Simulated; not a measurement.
# Amorphous carbon (160 atoms): cost and accuracy of settings

One fixed geometry of amorphous carbon (160 atoms) is solved on a ladder of settings. A setting counts as converged where the r.m.s. difference of forces stays under 1 % of the r.m.s. force.

Program: an electronic-structure code. Level of theory: Kohn-Sham DFT, PBE, PAW (set soft_2), plane waves. Results are calculated unless marked as measured.

Most raw output is cut from this account.

## Step 1: Starting point

The cell holds 160 atoms: 160 C. Cell: a = 12.112 Å, b = 12.112 Å, c = 12.112 Å, α = 90.0°, β = 90.0°, γ = 90.0°. 160 atoms (160 C) placed at random at 1.8 g/cm³, melted at 5500 K for 10 ps at fixed volume with the LCBOP (Los and Fasolino, Phys. Rev. B 68, 024107 (2003)). Quenched from 4800 K to 300 K at 500 K/ps and fixed volume, held 5 ps, then minimised at fixed cell.

What the set-up can't give: The quench rate of 500 K/ps is orders of magnitude faster than experiment, which tends to freeze in extra defects. The network of bonds at the start is that of the classical potential that made the cell, and needn't be the one that DFT or experiment would give. Only the Γ point is sampled, in a cell whose shortest periodic width is 12 Å.

## Step 2: Plane-wave single point

The first run fixes the reference, at a cutoff of 420 eV.

Contents of input.yaml:

```yaml
crystal:
  lattice:
    - [12.1119, 0.0, 0.0]
    - [0.0, 12.1119, 0.0]
    - [0.0, 0.0, 12.1119]
  atoms:
    - { symbol: C, position: [0.61177, 0.86914, 0.6133] }
    - { symbol: C, position: [0.8496, 0.64455, 0.81167] }
    - { symbol: C, position: [0.41882, 0.32582, 0.05432] }
    - { symbol: C, position: [0.19723, 0.29479, 0.35868] }
    - { symbol: C, position: [0.96433, 0.75014, 0.18581] }
    - { symbol: C, position: [0.7618, 0.0201, 0.56576] }
    - { symbol: C, position: [0.90358, 0.14777, 0.26663] }
    - { symbol: C, position: [0.50342, 0.43006, 0.69241] }
    - { symbol: C, position: [0.81637, 0.13932, 0.8458] }
    - { symbol: C, position: [0.03909, 0.31491, 0.2279] }
    - { symbol: C, position: [0.81831, 0.76126, 0.83161] }
    - { symbol: C, position: [0.83864, 0.94698, 0.27137] }
    - { symbol: C, position: [0.99901, 0.23547, 0.80308] }
    - { symbol: C, position: [0.22866, 0.97738, 0.49243] }
    - { symbol: C, position: [0.19315, 0.51022, 0.10537] }
    - { symbol: C, position: [0.60299, 0.14128, 0.21981] }
    - { symbol: C, position: [0.25424, 0.61947, 0.79389] }
    - { symbol: C, position: [0.2117, 0.31138, 0.84767] }
    - { symbol: C, position: [0.36484, 0.08479, 0.02975] }
    - { symbol: C, position: [0.31518, 0.01983, 0.82774] }
    - { symbol: C, position: [0.15968, 0.60818, 0.60358] }
    - { symbol: C, position: [0.08189, 0.33997, 0.33887] }
    - { symbol: C, position: [0.94173, 0.58147, 0.5549] }
    - { symbol: C, position: [0.07776, 0.76624, 0.3668] }
    - { symbol: C, position: [0.83704, 0.84694, 0.05158] }
    - { symbol: C, position: [0.93853, 0.33936, 0.75694] }
    - { symbol: C, position: [0.22693, 0.31638, 0.47675] }
    - { symbol: C, position: [0.55001, 0.98331, 0.01782] }
    - { symbol: C, position: [0.80209, 0.2073, 0.65685] }
    - { symbol: C, position: [0.44065, 0.99333, 0.06996] }
    - { symbol: C, position: [0.59212, 0.40243, 0.51221] }
    - { symbol: C, position: [0.37513, 0.21787, 0.39375] }
    [... 122 atom lines left out ...]
    - { symbol: C, position: [0.577, 0.45434, 0.02118] }
    - { symbol: C, position: [0.25336, 0.86153, 0.29903] }
    - { symbol: C, position: [0.12098, 0.23319, 0.79999] }
    - { symbol: C, position: [0.71403, 0.78472, 0.8996] }
    - { symbol: C, position: [0.50823, 0.83899, 0.67401] }
    - { symbol: C, position: [0.66726, 0.57089, 0.74098] }
kpoints:
  mp_grid: { grid: [1, 1, 1] }
hamiltonian:
  xc: pbe
scf:
  occupations: { method: gaussian, width: 0.025 }
output:
  forces: true
  stress: true
  populations: true
  dos:
    method: { smearing: { sigma: 0.08 } }
    de: 0.1
    projected: { site_lists: { C: [C] } }
  eigenvalues: true
  write_density: true
  write_potential: true
  volumetric_format: npy
```

Run with:

```console
$ dft run input.yaml --threads 4 --pin off --max-ram 8192MiB --backend cpu --events-out ev --progress --plain --runs-dir out
```

Elapsed: 70 s, on 4 threads of Arm Neoverse V1, shared host; peak memory 2.4 GiB.

The program notes that the exchange-correlation potential is rough where the density is thin.

The run gave:

```
free energy                             : -39977.0863 eV
free energy per atom                    : -249.8568 eV/atom
SCF cycles                              : 17
pressure                                : -16.56 GPa
r.m.s. force component                  : 1.385 eV/Å
longest force                           : 5.877 eV/Å
Fermi energy                            : 4.461 eV
levels partly filled by over 2 per cent : 2
spilling of the projection              : 0.009309
```

The r.m.s. force component of 1.4 eV/Å and the pressure of -17 GPa set the scale for the differences below.

## Step 3: Dispersion D4

Semilocal functionals miss long-range dispersion, so a term for it is added. Such a term doesn't depend on the density, so the levels stay.

This step: Kohn-Sham DFT, PBE+D4, PAW (set soft_2), plane waves.

input.yaml, the sections that differ from step 2:

```yaml
hamiltonian:
  xc: pbe
  dispersion: d4
output:
  forces: true
  stress: true
  populations: true
  dos:
    method: { smearing: { sigma: 0.15 } }
    de: 0.1
    projected: { site_lists: { C: [C] } }
  eigenvalues: true
# crystal, kpoints, scf: as in step 2
```

It took 71 s on 4 threads; peak memory 2.5 GiB; 4.5 min of CPU time.

Forces differ from the reference by 12 meV/Å r.m.s., 0.86 % of their size; the pressure by -2.0 GPa.

## Step 4: Cutoff 600 eV

A higher cutoff tests whether the basis of the reference is converged. It goes from 420 to 600 eV.

This step: Kohn-Sham DFT, PBE, PAW (set soft_2), plane waves.

input.yaml, the sections that differ from step 3:

```yaml
hamiltonian:
  xc: pbe
output:
  forces: true
  stress: true
  populations: true
  dos:
    method: { smearing: { sigma: 0.08 } }
    de: 0.1
    projected: { site_lists: { C: [C] } }
  eigenvalues: true
basis:
  ecutwfc: "600 eV"
# crystal, kpoints, scf: as in step 3
```

It took 1.7 min on 4 threads; peak memory 3.8 GiB; 6.7 min of CPU time.

Forces differ from the reference by 0.71 meV/Å r.m.s., 0.051 % of their size, well within a tolerance of 1 %; the energy by -3.1 meV/atom. It took 1.7 min and 17 cycles; the reference's time can't be set against it, since the two runs asked for unlike analyses.

## Step 5: JTH PAW set (780 eV)

The potentials are swapped, which tests an error that a higher cutoff doesn't remove. Both sets freeze the same number of core electrons. Besides, the cutoff goes from 420 to 780 eV.

This step: Kohn-Sham DFT, PBE, PAW (jth set), plane waves.

input.yaml, the sections that differ from step 4:

```yaml
hamiltonian:
  xc: pbe
  pseudopotentials: { kind: paw, source: jth }
output:
  forces: true
  stress: true
  populations: intrinsic
  dos:
    method: { smearing: { sigma: 0.15 } }
    de: 0.1
    projected: { site_lists: { C: [C] } }
  eigenvalues: true
# crystal, kpoints, scf: as in step 4
# basis: removed
```

The job ended after 3.8 min (4 threads; peak memory 6.8 GiB; 15 min of CPU time).

The program notes that it cut back its work space to fit the memory limit. Further notices: radial quadrature taken.

Keys that differ from the reference: hamiltonian.pseudopotentials.kind = "paw" and hamiltonian.pseudopotentials.source = "jth".

Forces differ from the reference by 6.1 meV/Å r.m.s., 0.44 % of their size; the pressure by -0.25 GPa. It took 3.8 min and 18 cycles; the reference's time can't be set against it, since the two runs asked for unlike analyses.

## Step 6: Accuracy low

The program's preset is set to low. The cutoff stays at 420 eV, so this doesn't test the plane-wave basis.

This step: Kohn-Sham DFT, PBE, PAW (set soft_2), plane waves.

input.yaml: that of step 5 with these lines changed.

```diff
@@ -11,3 +11,2 @@
   xc: pbe
-  pseudopotentials: { kind: paw, source: jth }
 scf:
@@ -23 +22,2 @@
   eigenvalues: true
+accuracy: low
```

The job ended after 67 s (4 threads; peak memory 2.4 GiB; 4.2 min of CPU time).

Forces differ from the reference by 0 meV/Å r.m.s., 0 % of their size. The change had no effect here: energy, forces and cycles are those of the reference.

## Step 7: Cutoff 350 eV

The basis is cut, and this run measures the price in accuracy. It goes from 420 to 350 eV.

input.yaml, the sections that differ from step 6:

```yaml
output:
  forces: true
  stress: true
  populations: true
  dos:
    method: { smearing: { sigma: 0.08 } }
    de: 0.1
    projected: { site_lists: { C: [C] } }
  eigenvalues: true
basis:
  ecutwfc: "350 eV"
# crystal, kpoints, hamiltonian, scf: as in step 6
# accuracy: removed
```

Wall time 53 s (4 threads); peak memory 2 GiB.

The program notes that the cutoff lies under the one recommended for these potentials.

Forces differ from the reference by 8.3 meV/Å r.m.s., 0.60 % of their size, within a tolerance of 1 %; the energy by +26 meV/atom and the pressure by -0.072 GPa.

## Step 8: Support functions medium

With localised support functions most steps grow linearly with size, though the diagonalisation grows faster unless the density matrix is cut; this run measures error and cost at this size.

This step: Kohn-Sham DFT, PBE, PAW (set soft_2), localised support functions (medium).

input.yaml: that of step 7 with these lines changed.

```diff
@@ -13,2 +13,4 @@
   occupations: { method: gaussian, width: 0.025 }
+  eigensolver: { kind: { support_functions: { accuracy: medium } } }
+  max_iter: 150
 output:
@@ -22,3 +24 @@
   eigenvalues: true
-basis:
-  ecutwfc: "350 eV"
```

Wall time 4.2 min (4 threads); peak memory 2.9 GiB.

The program notes that the band table was not solved further than the SCF left it and it switched symmetry off.

Keys that differ from the reference: support_functions.accuracy = "medium" and scf.max_iter = 150.

Forces differ from the reference by 0.99 meV/Å r.m.s., 0.072 % of their size, well within a tolerance of 1 %; the energy by -3.5 meV/atom. It took 4.2 min and 25 cycles; the reference's time can't be set against it, since the two runs asked for unlike analyses.

## Step 9: Functional PBEsol

PBEsol restores the gradient expansion of exchange for slowly varying densities and usually gives shorter bonds in solids than PBE.

This step: Kohn-Sham DFT, PBEsol, PAW (set soft_2), plane waves.

input.yaml, the sections that differ from step 8:

```yaml
hamiltonian:
  xc: pbesol
scf:
  occupations: { method: gaussian, width: 0.025 }
output:
  forces: true
  stress: true
  populations: intrinsic
  dos:
    method: { smearing: { sigma: 0.08 } }
    de: 0.1
    projected: { site_lists: { C: [C] } }
  eigenvalues: true
# crystal, kpoints: as in step 8
```

The job ended after 69 s (4 threads; peak memory 2.5 GiB).

Forces differ from the reference by 41 meV/Å r.m.s., 2.9 % of their size; the pressure by -2.5 GPa.

## Step 10: Functional RPBE

This functional strengthens the gradient correction of exchange, which tends to weaken binding against PBE.

This step: Kohn-Sham DFT, RPBE, PAW (set soft_2), plane waves.

input.yaml: that of step 9 with these lines changed.

```diff
@@ -10,3 +10,3 @@
 hamiltonian:
-  xc: pbesol
+  xc: rpbe
 scf:
@@ -18,3 +18,3 @@
   dos:
-    method: { smearing: { sigma: 0.08 } }
+    method: { smearing: { sigma: 0.15 } }
     de: 0.1
```

Elapsed: 69 s, on 4 threads; peak memory 2.5 GiB; 4.4 min of CPU time.

Forces differ from the reference by 37 meV/Å r.m.s., 2.7 % of their size; the pressure by +3.0 GPa.

## Step 11: Other settings

Changed here: accuracy = "medium", magnetization.spin_polarized = true, scf.algorithm = "direct_min" and starting moments = "other".

This step: Kohn-Sham DFT, PBE, PAW (set soft_2), plane waves.

Contents of input.yaml:

```yaml
crystal:
  lattice:
    - [12.1119, 0.0, 0.0]
    - [0.0, 12.1119, 0.0]
    - [0.0, 0.0, 12.1119]
  atoms:
    - { symbol: C, position: [0.61177, 0.86914, 0.6133], spin: -1.0 }
    - { symbol: C, position: [0.8496, 0.64455, 0.81167], spin: 2.0 }
    - { symbol: C, position: [0.41882, 0.32582, 0.05432], spin: -2.0 }
    - { symbol: C, position: [0.19723, 0.29479, 0.35868], spin: 4.0 }
    - { symbol: C, position: [0.96433, 0.75014, 0.18581], spin: -0.5 }
    - { symbol: C, position: [0.7618, 0.0201, 0.56576], spin: -4.0 }
    - { symbol: C, position: [0.90358, 0.14777, 0.26663], spin: 2.0 }
    - { symbol: C, position: [0.50342, 0.43006, 0.69241], spin: -1.0 }
    - { symbol: C, position: [0.81637, 0.13932, 0.8458], spin: 0.5 }
    - { symbol: C, position: [0.03909, 0.31491, 0.2279], spin: 0.5 }
    - { symbol: C, position: [0.81831, 0.76126, 0.83161], spin: -0.5 }
    - { symbol: C, position: [0.83864, 0.94698, 0.27137], spin: 0.5 }
    - { symbol: C, position: [0.99901, 0.23547, 0.80308], spin: 1.0 }
    - { symbol: C, position: [0.22866, 0.97738, 0.49243], spin: 2.0 }
    - { symbol: C, position: [0.19315, 0.51022, 0.10537], spin: -0.5 }
    - { symbol: C, position: [0.60299, 0.14128, 0.21981], spin: 0.5 }
    - { symbol: C, position: [0.25424, 0.61947, 0.79389], spin: -1.0 }
    - { symbol: C, position: [0.2117, 0.31138, 0.84767], spin: -1.0 }
    - { symbol: C, position: [0.36484, 0.08479, 0.02975], spin: -1.0 }
    - { symbol: C, position: [0.31518, 0.01983, 0.82774], spin: -0.5 }
    - { symbol: C, position: [0.15968, 0.60818, 0.60358], spin: 0.5 }
    - { symbol: C, position: [0.08189, 0.33997, 0.33887], spin: 4.0 }
    - { symbol: C, position: [0.94173, 0.58147, 0.5549], spin: 2.0 }
    - { symbol: C, position: [0.07776, 0.76624, 0.3668], spin: 0.5 }
    - { symbol: C, position: [0.83704, 0.84694, 0.05158], spin: 1.0 }
    - { symbol: C, position: [0.93853, 0.33936, 0.75694], spin: 0.5 }
    - { symbol: C, position: [0.22693, 0.31638, 0.47675], spin: -2.0 }
    - { symbol: C, position: [0.55001, 0.98331, 0.01782], spin: 1.0 }
    - { symbol: C, position: [0.80209, 0.2073, 0.65685], spin: 1.0 }
    - { symbol: C, position: [0.44065, 0.99333, 0.06996], spin: -0.5 }
    - { symbol: C, position: [0.59212, 0.40243, 0.51221], spin: 4.0 }
    - { symbol: C, position: [0.37513, 0.21787, 0.39375], spin: 1.0 }
    [... 122 atom lines left out ...]
    - { symbol: C, position: [0.577, 0.45434, 0.02118], spin: -4.0 }
    - { symbol: C, position: [0.25336, 0.86153, 0.29903], spin: 4.0 }
    - { symbol: C, position: [0.12098, 0.23319, 0.79999], spin: -0.5 }
    - { symbol: C, position: [0.71403, 0.78472, 0.8996], spin: -0.5 }
    - { symbol: C, position: [0.50823, 0.83899, 0.67401], spin: 0.5 }
    - { symbol: C, position: [0.66726, 0.57089, 0.74098], spin: 2.0 }
kpoints:
  mp_grid: { grid: [1, 1, 1] }
hamiltonian:
  xc: pbe
scf:
  occupations: { method: gaussian, width: 0.025 }
  algorithm: direct_min
output:
  forces: true
  stress: true
  populations: true
  dos:
    method: { smearing: { sigma: 0.1 } }
    de: 0.1
    projected: { site_lists: { C: [C] } }
  eigenvalues: true
accuracy: medium
magnetization:
  spin_polarized: true
```

Elapsed: 23 min, on 4 threads; peak memory 5.6 GiB; 88 min of CPU time.

The program notes that starting moments were not kept, it cut back its work space to fit the memory limit and the stability of the SCF solution was not settled.

Forces differ from the reference by 103 meV/Å r.m.s., 7.4 % of their size; the energy by -2.7 meV/atom and the pressure by +0.14 GPa. It took 23 min and 24 cycles; the reference's time can't be set against it, since the two runs asked for unlike analyses.

## Step 12: All settings compared

Differences are against the plane-wave reference (Kohn-Sham DFT, PBE, PAW (set soft_2), plane waves), whose r.m.s. force component is 1.38 eV/Å. Energies are set beside the reference only for runs with its functional, potentials and electron count. The program adds a Pulay correction for the finite basis to its stress, so pressure follows the cutoff otherwise than in a code without one. Times are for 4 threads of Arm Neoverse V1, shared host. The reference's time includes grids, which some other runs skip.

| run | Δ force, r.m.s. (meV/Å) | share of r.m.s. force (%) | Δ energy (meV/atom) | Δ pressure (GPa) | cycles | time | host memory (GiB) |
| --- | --- | --- | --- | --- | --- | --- | --- |
| reference | - | - | - | - | 17 | 70 s | 2.4 |
| dispersion D4 | 11.9 | 0.862 | - | -2.04 | 17 | 71 s | 2.5 |
| cutoff 600 eV | 0.707 | 0.051 | -3.12 | -9.0e-4 | 17 | 1.7 min | 3.8 |
| JTH PAW set (780 eV) | 6.07 | 0.438 | - | -0.250 | 18 | 3.8 min | 6.8 |
| accuracy low | 0 | 0 | 0 | 0 | 17 | 67 s | 2.4 |
| cutoff 350 eV | 8.35 | 0.603 | 26.1 | -0.0724 | 17 | 53 s | 2.0 |
| support functions medium | 0.994 | 0.0718 | -3.55 | -0.0145 | 25 | 4.2 min | 2.9 |
| functional PBEsol | 40.6 | 2.93 | - | -2.47 | 17 | 69 s | 2.5 |
| functional RPBE | 37.2 | 2.68 | - | 3.00 | 17 | 69 s | 2.5 |
| accuracy = "medium", magnetization.spin_polarized = true, scf.algorithm = "direct_min" and starting moments = "other" | 103 | 7.41 | -2.73 | 0.136 | 24 | 23 min | 5.6 |

(Part 1 of 2 ends here.)

[Logs are printed without paths, hosts, clocks, repeated set-up lines and the standing remarks that a program may print on its own settings, such as how far it seeks lower states.]

[Hosts, paths, dates, database ids (printed as entryN), source tags and the programs' standing remarks are cut or masked in the printed files.]
